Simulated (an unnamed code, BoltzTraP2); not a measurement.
# Carriers in GaAs

How do electrons and holes move in GaAs? Find the band edges, their curvature and the transport coefficients against doping.

Main program and level: unnamed code; DFT PBEsol, scalar-relativistic, plane waves, PAW.

**What experiment says.**

“Evidence of valence band perturbations in GaAsN/GaAs(001): A combined variable-angle spectroscopic ellipsometry and modulated photoreflectance investigation” (2008, arxiv:0805.2212) reports for GaAs, zincblende, by variable-angle spectroscopic ellipsometry, parametric critical-point fit (semi-insulating GaAs(001) reference substrate with native oxide, 300 K): band gap (direct gap E0 at Gamma from ellipsometry) 1.412 ± 0.01 eV.

## Step 1: The starting structure

Symmetry: F-43m, No. 216, cubic system. Conventional cell: a = 5.654 Å, b = 5.654 Å, c = 5.654 Å, α = 90.00°, β = 90.00°, γ = 90.00°. Nearest to Ga lie 4 As at 2.45 Å. As has 4 Ga at 2.45 Å nearest. Farther neighbours are not listed.

Structure file:

```cif
data_structure
_symmetry_space_group_name_H-M 'F-43m'
_symmetry_Int_Tables_number 216
_cell_length_a 5.6537
_cell_length_b 5.6537
_cell_length_c 5.6537
_cell_angle_alpha 90.000
_cell_angle_beta 90.000
_cell_angle_gamma 90.000
_cell_volume 180.72
loop_
_atom_site_label
_atom_site_type_symbol
_atom_site_symmetry_multiplicity
_atom_site_Wyckoff_symbol
_atom_site_fract_x
_atom_site_fract_y
_atom_site_fract_z
_atom_site_occupancy
Ga1 Ga 4 a 0.00000 0.00000 0.00000 1
As1 As 4 c 0.25000 0.25000 0.25000 1
```

## Step 2: A first look on a coarse mesh

A coarse mesh with broad smearing shows cheaply whether there is a gap and how far the cell is from rest. The later settings follow from it.

Input file input.yaml:

```yaml
crystal:
  lattice:
    - [0.0, 2.82685, 2.82685]
    - [2.82685, 0.0, 2.82685]
    - [2.82685, 2.82685, 0.0]
  atoms:
    - { symbol: Ga, position: [0.0, 0.0, 0.0] }
    - { symbol: As, position: [0.75, 0.75, 0.75] }
kpoints:
  mp_grid: { grid: [6, 6, 6] }
hamiltonian:
  xc: pbesol
scf:
  occupations: { method: gaussian, width: 0.05 }
output:
  forces: true
  stress: true
  eigenvalues: true
```

The run is started by

```
$ dft run input.yaml --threads 4 --pin off --max-ram 9216MiB --backend cpu --events-out ev --progress --plain --runs-dir out
```

Numbers of over 12 decimals in the logs are rounded to 6 here.

The program printed:

```text
Engine: dft, x86_64-unknown-linux-gnu
Pseudopotentials: kind: paw
Pseudopotential: Ga, paw, valence charge 13, recommended cutoff 420 eV (normal), Ga.paw
Pseudopotential: As, paw, valence charge 15, recommended cutoff 420 eV (normal), As.paw
Functional definition: PBEsol
  exchange = pbesol_x
  correlation = pbesol_c
Crystal: 2 atoms, lattice volume = 45.179 Å³
Basis set: ecut = 420 eV, 893 PW (Γ), exchange–correlation on 54×54×54 points (8 copies of the dense FFT grid, shifted against one another)
Bands: 18, of which v1, the nominal top of the filled ones, is band 14 counted from 1 (13 counted from 0)
Symmetry: 24 space group operations
Space group: F-43m (ITA 216), of the structure as read, at distance tolerance 3.6e-5 Å
k-points: 16 of 216 (time reversal used)
Non-local potential: Ga, projectors of the file, l = 0: 2, l = 1: 2, l = 2: 3, l = 3: 1
Non-local potential: As, projectors of the file, l = 0: 2, l = 1: 2, l = 2: 3, l = 3: 1
PAW form: soft (Blöchl's): semilocal exchange-correlation on the pseudo side does not see the compensation charge
PAW frozen core: Ga, regenerated for the run's functional, and the local potential with it (the file was generated under x = pbe(κ = 0.804, μ = 0.219515), c = pbe(β = 0.066725))
PAW frozen core: As, regenerated for the run's functional, and the local potential with it (the file was generated under x = pbe(κ = 0.804, μ = 0.219515), c = pbe(β = 0.066725))
PAW one-centre angular grid: Ga, 590 points (default); XC on 64 Gauss nodes
PAW one-centre angular grid: As, 590 points (default); XC on 64 Gauss nodes
Initial density: superposition of atomic densities (neutral atoms: chi_scale 0, normalization atom), corrected by the library's trained network
Initial wavefunctions: pseudopotential atomic-orbital guess
Functional: x = pbesol(κ = 0.804, μ = 0.123457), c = pbesol(β = 0.046)
SCF iter   1: F=—  HF=-8556.836093 eV  |F-HF|=—  |Δ(HF+E_count)|=         —  Δρ=2.79e-3  dr2=5.84e-3  ethr=1.77e-3  ⟨swp⟩=5.9  Hψ=1341  notcnv=0
preconditioner: auto → none  [insulator: Δε(μ)=0.429 eV  Ē_g=15.398 eV  σ=0.050 eV  W_gap=1.00  n_scr=14 (ndim 8)  ℏωp=23.4 eV  f_vac=0.086  D(μ)=0.00/eV (n_scr^D=0)  ε∞_Penn≈3.3]
SCF iter   2: F=—  HF=-8556.833451 eV  |F-HF|=—  |Δ(HF+E_count)|=   2.64e-3  Δρ=9.82e-4  dr2=4.31e-4  ethr=2.09e-5  ⟨swp⟩=2.4  Hψ=607  notcnv=0
SCF iter   3: F=—  HF=-8556.833487 eV  |F-HF|=—  |Δ(HF+E_count)|=   3.61e-5  Δρ=3.77e-4  dr2=6.58e-5  ethr=1.54e-6  ⟨swp⟩=2.0  Hψ=432  notcnv=0
SCF iter   4: F=—  HF=-8556.833487 eV  |F-HF|=—  |Δ(HF+E_count)|=   4.34e-7  Δρ=1.82e-4  dr2=9.85e-6  ethr=2.35e-7  ⟨swp⟩=2.0  Hψ=432  notcnv=0
SCF iter   5: F=—  HF=-8556.833492 eV  |F-HF|=—  |Δ(HF+E_count)|=   5.26e-6  Δρ=3.34e-5  dr2=2.74e-7  ethr=3.52e-8  ⟨swp⟩=2.0  Hψ=432  notcnv=0
SCF iter   6: F=-8556.833492 eV  HF=-8556.833492 eV  |F-HF|=1.29e-9  |Δ(HF+E_count)|=   3.09e-7  Δρ=2.10e-6  dr2=1.41e-9  ethr=3.57e-10  ⟨swp⟩=5.0  Hψ=1169  notcnv=0
SCF 1 converged in 6 iterations: F = -8556.833492 eV  dr2 = 1.41e-9
  greatest PAW one-centre occupation: 0.999 electrons in one spin orbital (limit 2), on the As atom at site 1 (counted from 0), in its partial waves of l = 2
SCF converged after 6 iterations
Free energy (F): -8556.833492 eV
Harris-Foulkes:  -8556.833492 eV  (|F-HF|=1.29e-9)
Internal energy: -8556.833492 eV  (E = F + TS)
E sigma→0 (E₀):  -8556.833492 eV
Fermi energy:    8.281619 eV
--- Per-component energies (eV) ---
  E_band       = -315.990669
  E_kinetic    = 219.493039
  E_local      = -3919.195477  (includes V_loc(G=0)·N_el)
  E_nonlocal   = -242.187314
  E_hartree    = 1972.081962
  E_xc         = -147.228225
  E_vxc        = -137.423370  (∫ρ·V_xc dr)
  E_paw        = -3742.898957  (= ΣΔE_a)
  E_vpaw       = -180.843204  (= ΣTr[D̂ρ^β])
  E_aug_tail   = -0.000140  (compensation charges beyond the density's cutoff)
  E_ewald      = -2698.727786
  E_core_change = 1.829407  (= ΣΔE_core)
  E_smearing   = -0.000000  (= −TS)
  E_closure    = -0.000000  (closes the sum)
  Σ components = -8556.833492   (vs F -8556.833492, Δ=0.00e0)
--- Forces (eV/Å), atoms counted from 1 ---
  atom   1  Ga    -0.00000000     0.00000000     0.00000000
  atom   2  As     0.00000000     0.00000000     0.00000000
  max |Σ_I F_I| component: 2.04e-16 eV/Å
--- Stress (GPa, compression-positive) ---
        0.170491      -0.000000      -0.000000
       -0.000000       0.170491       0.000000
       -0.000000       0.000000       0.170491
  P = ⅓ Tr σ = 0.1705 GPa (1.705 kbar)
--- Band table (eV; the first three rows and the last of 16) ---
  k-point 0: bands = [... 10 lower, -4.6940, 8.0593, 8.0593, 8.0593, 8.4978, 11.7525, 11.7525, 11.7525]
  k-point 1: bands = [... 10 lower, -4.3723, 5.3193, 7.6758, 7.6758, 9.6312, 12.3015, 12.3015, 12.6725]
  k-point 2: bands = [... 10 lower, -3.5413, 2.6488, 7.1278, 7.1278, 9.2021, 12.7123, 12.7123, 15.2014]
  k-point 15: bands = [... 10 lower, -2.1361, 1.3542, 4.6827, 4.8245, 11.2402, 11.4539, 15.1030, 15.4046]
```

Elapsed: 2 s, on 4 threads of Intel Xeon Platinum 8488C (Sapphire Rapids), shared host; peak memory 0.37 GiB.

This step gave:

```
free energy                         : -8556.8335 eV
pressure                            : 0.1705 GPa
energy per atom                     : -4278.4167 eV
volume per atom                     : 22.59 Å³
VBM k                               : 0, 0, 0
CBM k                               : 0, 0, 0
gap on the ground-state mesh        : 0.4385 eV
direct gap on the ground-state mesh : 0.4385 eV
```

The cell starts near rest (0.2 GPa), and the mesh shows a gap of 0.44 eV.

## Step 3: The cell as tabulated

The cell keeps its given size, so that the results do not carry the functional's error in volume. Symmetry or small forces leave the ions in place.

input.yaml, the sections that differ from step 2:

```yaml
kpoints:
  mp_grid: { grid: [12, 12, 12] }
scf:
  occupations: { method: gaussian, width: 0.02 }
output:
  forces: true
  stress: true
  eigenvalues: true
  populations: true
  write_density: true
  write_potential: true
  elf: true
  volumetric_format: npy
# crystal, hamiltonian: as in step 2
```

The program printed:

```text
[...]
Crystal: 2 atoms, lattice volume = 45.179 Å³
Basis set: ecut = 420 eV, 893 PW (Γ), exchange–correlation on 54×54×54 points (8 copies of the dense FFT grid, shifted against one another)
Bands: 18, of which v1, the nominal top of the filled ones, is band 14 counted from 1 (13 counted from 0)
Symmetry: 24 space group operations
[...]
k-points: 72 of 1728 (time reversal used)
[...]
SCF iter   1: F=—  HF=-8556.862915 eV  |F-HF|=—  |Δ(HF+E_count)|=         —  Δρ=3.41e-3  dr2=8.35e-3  ethr=1.77e-3  ⟨swp⟩=6.0  Hψ=6091  notcnv=0
[...]
SCF iter   6: F=-8556.859830 eV  HF=-8556.859830 eV  |F-HF|=1.35e-10  |Δ(HF+E_count)|=   3.37e-7  Δρ=3.47e-6  dr2=3.74e-9  ethr=3.57e-10  ⟨swp⟩=8.9  Hψ=8395  notcnv=0
SCF 1 converged in 6 iterations: F = -8556.859830 eV  dr2 = 3.74e-9
[...]
SCF converged after 6 iterations
Free energy (F): -8556.859830 eV
[...]
Internal energy: -8556.859830 eV  (E = F + TS)
E sigma→0 (E₀):  -8556.859830 eV
Fermi energy:    8.270582 eV
[...]
--- Stress (GPa, compression-positive) ---
        0.206861      -0.000000      -0.000000
       -0.000000       0.206861       0.000000
       -0.000000       0.000000       0.206861
  P = ⅓ Tr σ = 0.2069 GPa (2.069 kbar)
--- Band table (eV; the first three rows and the last of 72) ---
  k-point 0: bands = [... 10 lower, -4.7034, 8.0490, 8.0490, 8.0490, 8.4912, 11.7504, 11.7504, 11.7504]
  k-point 1: bands = [... 10 lower, -4.6211, 6.8108, 7.9347, 7.9347, 9.3555, 11.8927, 11.9200, 11.9200]
  k-point 2: bands = [... 10 lower, -4.3816, 5.3118, 7.6663, 7.6663, 9.6256, 12.2987, 12.2987, 12.6661]
  k-point 71: bands = [... 10 lower, -2.1335, 1.4031, 4.4817, 4.6736, 12.6439, 12.6799, 13.3959, 14.0023]
--- Löwdin populations: 2 sites ---
  site symbol       q [e]
     0     Ga     12.9612
     1     As     14.9990
  spilling = 0.001420 (of n_electrons = 28.000000)
```

It took 1.9 s on 4 threads; peak memory 0.48 GiB.

This step gave:

| Item | Value |
| --- | --- |
| free energy | -8556.8598 eV |
| pressure | 0.2069 GPa |
| energy per atom | -4278.4299 eV |
| gap on the ground-state mesh | 0.4422 eV |
| direct gap on the ground-state mesh | 0.4422 eV |

ELF in the ac plane of a cell with a along [110], b along [-110] and c along [001] of the cube at fractional y = 0.000, with atoms of Ga and As within 0.2 Å of it. It is the smooth field of the valence electrons, not physical close to the nuclei.

Ten even steps from '_' (0.01) to '@' (0.74), each cell a mean:
```
__..----------==--::____..----------==--::__
::----::..__..::----::::----::..__..::----::
----::..______..::--------::..______..::----
--::..__________..::----::..__________..::--
....________________......________________..
____________________________________________
______..::--::..____________..::--::..______
____..--**##**++::________..--**##**++::____
__..==**%%%%%%##++::____..==**%%%%%%##++::__
__::**####****####==..__::**####****####==..
::++%%%%++::--##%%**--::++%%%%++::--##%%**--
--**@@@@++::--##@@##==--**@@@@++::--##@@##==
--==%%@@%%****@@@@**----==%%@@%%****@@@@**--
..::++@@@@%%%%@@##--....::++@@@@%%%%@@##--..
....--**########==::__....--**########==::__
```
Columns run along a (8.0 Å), rows up along c (5.7 Å), edges of the conventional cell, whose origin can differ from the input's. Atoms in or near the plane, at fractional coordinates: Ga at (0.50, 0.00), Ga at (0.00, 0.00), As at (0.75, 0.25), As at (0.25, 0.25).

Valence density in the ac plane of a cell with a along [110], b along [-110] and c along [001] of the cube at fractional y = 0.000, with atoms of Ga and As within 0.2 Å of it. It is the smooth field of the valence electrons, not physical close to the nuclei.

Ten steps, logarithmic in the rise over the least value, from '0' (0 e/Å³) to '9' (34 e/Å³), each cell a mean:
```
8520000013785200000137
4210000001342100000013
1100000000111000000001
0000000000000000000000
0000000000000000000000
0000000000000000000000
0000000000000000000000
0000000000000000000000
0000121100000001211000
0001354210000013542100
0012698410000126984100
0113698421001136984210
2112455211221124552112
6321122112563211221125
9621111114896211111148
```
Columns run along a (8.0 Å), rows up along c (5.7 Å), edges of the conventional cell, whose origin can differ from the input's. Atoms in or near the plane, at fractional coordinates: Ga at (0.50, 0.00), Ga at (0.00, 0.00), As at (0.75, 0.25), As at (0.25, 0.25).

Electrostatic potential energy in the ac plane of a cell with a along [110], b along [-110] and c along [001] of the cube at fractional y = 0.000, with atoms of Ga and As within 0.2 Å of it. With pseudopotentials it is smooth inside the atoms' cores, unlike the true potential.

Ten even steps from '0' (-15 eV) to '9' (12 eV), each cell a mean:
```
0037999850000379998500
0268999973102689999731
5789999987657899999876
8999999999889999999998
9999999999999999999999
9999999999999999999999
9999999999999999999999
9999888999999998889999
9998544789999985447899
9984253379999842533799
9972699358999726993589
8872799358888727993588
3464254266334642542663
0046544662000465446620
0027888850000278888500
```
Columns run along a (8.0 Å; values clipped at the 3rd and 97th percentile), rows up along c (5.7 Å), edges of the conventional cell, whose origin can differ from the input's. Atoms in or near the plane, at fractional coordinates: Ga at (0.50, 0.00), Ga at (0.00, 0.00), As at (0.75, 0.25), As at (0.25, 0.25).

## Step 4: Bands over the whole zone

A mesh of 20×20×20 points at fixed density shows where the extrema lie and feeds the interpolation.

input.yaml, the sections that differ from step 3:

```yaml
kpoints:
  mp_grid: { grid: [12, 12, 12] }
  band_path:
    path:
      - [[0.0, 0.0, 0.0], [-0.5, -0.5, 0.0], [-0.375, -0.375, 0.25]]
      - [[-0.375, 0.0, 0.375], [0.0, 0.0, 0.0], [0.0, 0.0, 0.5], [-0.5, -0.25, 0.25], [-0.5, -0.5, 0.0]]
    npoints: 8
scf:
  occupations: { method: gaussian, width: 0.01 }
  n_extra_bands: 8
output:
  eigenvalues: true
  boltztrap: { nscf_kmesh: [20, 20, 20] }
checkpoint:
  read: start.run
  write: ck
  compress: false
  write_wavefunctions: false
  write_every: 100000
# crystal, hamiltonian: as in step 3
```

The program printed:

```text
Warning: checkpoint.read: basis.xc_grid differs: saved 2, current 1 (points along each axis for each point of the dense box; where the key is left out runs that use forces, runs that use the stress, dielectric runs by a finite field, finite-displacement phonons, runs of phonons.displacement_patterns under a GGA or a meta-GGA, phonons by method: dfpt, dielectric runs by the response, runs on support functions, runs on [...]
[...]
Crystal: 2 atoms, lattice volume = 45.179 Å³
Basis set: ecut = 420 eV, 893 PW (Γ)
Bands: 22, of which v1, the nominal top of the filled ones, is band 14 counted from 1 (13 counted from 0)
Symmetry: 24 space group operations
[...]
k-points: 72 of 1728 (time reversal used)
[...]
iter 1 solved again at ethr=4.94e-7 eV; its pass at ethr=3.10e-3 eV (dr2=1.38e-4 eV) is discarded
SCF iter   1: F=—  HF=-8556.859830 eV  |F-HF|=—  |Δ(HF+E_count)|=         —  Δρ=3.67e-6  dr2=4.07e-9  ethr=4.94e-7  ⟨swp⟩=2.9  Hψ=11446  notcnv=0
eigensolver tolerance schedule: the retry pair's looser diagonalisation over-reported the residual by 33967.56 of it (diagonalisation noise at an unbounded share of the residual, at the tolerance the schedule requests for it); recorded, not acted on — ethr = c·dr2/N_el stays at c = 1.0e-1
[...]
SCF iter   2: F=—  HF=-8556.859828 eV  |F-HF|=—  |Δ(HF+E_count)|=   1.10e-6  Δρ=1.89e-6  dr2=1.00e-9  ethr=1.45e-11  ⟨swp⟩=3.8  Hψ=4588  notcnv=0
SCF iter   3: F=-8556.859828 eV  HF=-8556.859828 eV  |F-HF|=3.82e-10  |Δ(HF+E_count)|=  7.04e-10  Δρ=8.81e-7  dr2=2.63e-10  ethr=3.58e-12  ⟨swp⟩=1.6  Hψ=4171  notcnv=0
SCF 1 converged in 3 iterations: F = -8556.859828 eV  dr2 = 2.63e-10
[...]
NSCF: frozen V_eff on 50 k-points
[...]
SCF converged after 3 iterations
Free energy (F): -8556.859828 eV
[...]
Internal energy: -8556.859828 eV  (E = F + TS)
E sigma→0 (E₀):  -8556.859828 eV
Fermi energy:    8.270182 eV
[...]
--- Band table (eV; the first three rows and the last of 72) ---
  k-point 0: bands = [... 10 lower, -4.7034, 8.0489, 8.0489, 8.0489, 8.4912, 11.7504, 11.7504, 11.7504, ... 4 higher]
  k-point 1: bands = [... 10 lower, -4.6211, 6.8108, 7.9347, 7.9347, 9.3555, 11.8926, 11.9200, 11.9200, ... 4 higher]
  k-point 2: bands = [... 10 lower, -4.3817, 5.3118, 7.6663, 7.6663, 9.6256, 12.2987, 12.2987, 12.6660, ... 4 higher]
  k-point 71: bands = [... 10 lower, -2.1335, 1.4031, 4.4817, 4.6736, 12.6438, 12.6799, 13.3959, 14.0022, ... 4 higher]
```

Wall time 5.3 s (4 threads); peak memory 0.47 GiB.

Electronic bands along the path, in eV, zero at the Fermi level of the run; v1 is the highest filled band, c1 the lowest empty one:

```tsv
point	v3	v2	v1	c1	c2	c3	c4
Γ	-0.22	-0.22	-0.22	0.22	3.48	3.48	3.48
halfway	-4.33	-1.92	-1.92	1.69	2.98	6.36	6.36
X	-7.06	-2.91	-2.91	1.14	1.36	9.91	9.91
halfway	-7.01	-3.45	-2.80	1.34	2.27	8.92	9.16
U	-6.87	-4.12	-2.49	1.65	4.35	7.66	7.81
jump to K	-6.87	-4.12	-2.49	1.65	4.35	7.66	7.81
halfway	-4.80	-2.69	-0.90	2.42	4.46	4.56	5.34
Γ	-0.22	-0.22	-0.22	0.22	3.48	3.48	3.48
halfway	-4.39	-0.90	-0.90	1.17	4.34	4.34	5.65
L	-6.89	-1.37	-1.37	0.71	4.37	4.37	7.37
halfway	-6.73	-3.48	-2.17	2.76	3.86	6.08	7.40
W	-6.87	-3.79	-3.60	4.37	4.41	5.13	5.73
halfway	-6.97	-3.39	-3.29	2.24	2.48	7.86	8.07
X	-7.06	-2.91	-2.91	1.14	1.36	9.91	9.91
```

The electronic bands as a text plot (rows in eV, shown from -7.1 to 3.5 only):

```
    3.3 |++                          +++               +    +
    2.8 |  +++++        +                             +
    2.4 |       ++     +    +++++                    +       +
    1.9 |  +++    +        +     ++++                         +
    1.5 |     ++++ ++++++++              +++        +          ++
    1.1 | +       +++++              +  +   +++   ++            +
    0.6 |                                      +++
    0.2 |+                            ++
   -0.3 |**                        ********
   -0.7 |  **                   ***        **
   -1.1 | *                   **   ***  *    ****
   -1.6 |    *              **                   ****
   -2.0 |     **           *     **      **          **
   -2.4 |  **   ***      **        **               *  *
   -2.9 |          ******       *                    *  *      **
   -3.3 |    *         *      **           *          *  *  ***
   -3.8 |               *   **   **                    * ****
   -4.2 |     **         ***                *           *
   -4.6 |                       *
   -5.1 |       **
   -5.5 |                     **             **
   -6.0 |         *                            *
   -6.4 |                   **
   -6.8 |          *********                    *****************
         Γ           X  U|K            Γ         L        W     X
```

On this path the gap is direct, 0.44 eV, with the valence top at Γ and the conduction bottom at Γ.

## Step 5: Locating the extrema

An extremum need not lie on a mesh point. Small steps around each candidate give slope and curvature, and a Newton step moves towards the true extremum.

input.yaml, the sections that differ from step 4:

```yaml
kpoints:
  mp_grid: { grid: [12, 12, 12] }
output:
  eigenvalues: true
  eigenstates:
    kpoints:
      - [0.0, 0.45, 0.45]
      - [0.0, 0.471650635, 0.471650635]
      - [0.021650635, 0.45, 0.471650635]
      - [0.021650635, 0.471650635, 0.45]
      - [0.015309311, 0.465309311, 0.480618622]
      - [-0.015309311, 0.465309311, 0.45]
      - [0.015309311, 0.480618622, 0.465309311]
      - [-0.015309311, 0.45, 0.465309311]
      - [0.030618622, 0.465309311, 0.465309311]
      - [0.0, 0.434690689, 0.465309311]
      - [0.0, 0.428349365, 0.428349365]
      - [-0.021650635, 0.45, 0.428349365]
      - [-0.021650635, 0.428349365, 0.45]
      - [-0.015309311, 0.434690689, 0.419381378]
      - [0.015309311, 0.434690689, 0.45]
      - [-0.015309311, 0.419381378, 0.434690689]
      - [0.015309311, 0.45, 0.434690689]
      - [-0.030618622, 0.434690689, 0.434690689]
      - [0.0, 0.465309311, 0.434690689]
# crystal, hamiltonian, scf, checkpoint: as in step 4
```

The program printed:

```text
[...]
Crystal: 2 atoms, lattice volume = 45.179 Å³
Basis set: ecut = 420 eV, 893 PW (Γ)
Bands: 22, of which v1, the nominal top of the filled ones, is band 14 counted from 1 (13 counted from 0)
Symmetry: 24 space group operations
[...]
k-points: 72 of 1728 (time reversal used)
[...]
SCF iter   3: F=-8556.859828 eV  HF=-8556.859828 eV  |F-HF|=3.82e-10  |Δ(HF+E_count)|=  7.04e-10  Δρ=8.81e-7  dr2=2.63e-10  ethr=3.58e-12  ⟨swp⟩=1.6  Hψ=4171  notcnv=0
SCF 1 converged in 3 iterations: F = -8556.859828 eV  dr2 = 2.63e-10
[...]
SCF converged after 3 iterations
Free energy (F): -8556.859828 eV
[...]
Internal energy: -8556.859828 eV  (E = F + TS)
E sigma→0 (E₀):  -8556.859828 eV
Fermi energy:    8.270182 eV
[...]
--- Band table (eV; the first three rows and the last of 72) ---
  k-point 0: bands = [... 10 lower, -4.7034, 8.0489, 8.0489, 8.0489, 8.4912, 11.7504, 11.7504, 11.7504, ... 4 higher]
  k-point 1: bands = [... 10 lower, -4.6211, 6.8108, 7.9347, 7.9347, 9.3555, 11.8926, 11.9200, 11.9200, ... 4 higher]
  k-point 2: bands = [... 10 lower, -4.3817, 5.3118, 7.6663, 7.6663, 9.6256, 12.2987, 12.2987, 12.6660, ... 4 higher]
  k-point 71: bands = [... 10 lower, -2.1335, 1.4031, 4.4817, 4.6736, 12.6438, 12.6799, 13.3959, 14.0022, ... 4 higher]
```

It took 3.2 s on 4 threads; peak memory 0.44 GiB.

[end of part 1 of 2]

[Launcher and loader lines and one remark on files are left out of these logs.]

[Logs are printed without paths, hosts, clocks, repeated set-up lines and the standing remarks that a program may print on its own settings, such as how far it seeks lower states.]

[Hosts, paths, dates, database ids (printed as entryN), source tags and the programs' standing remarks are cut or masked in the printed files.]
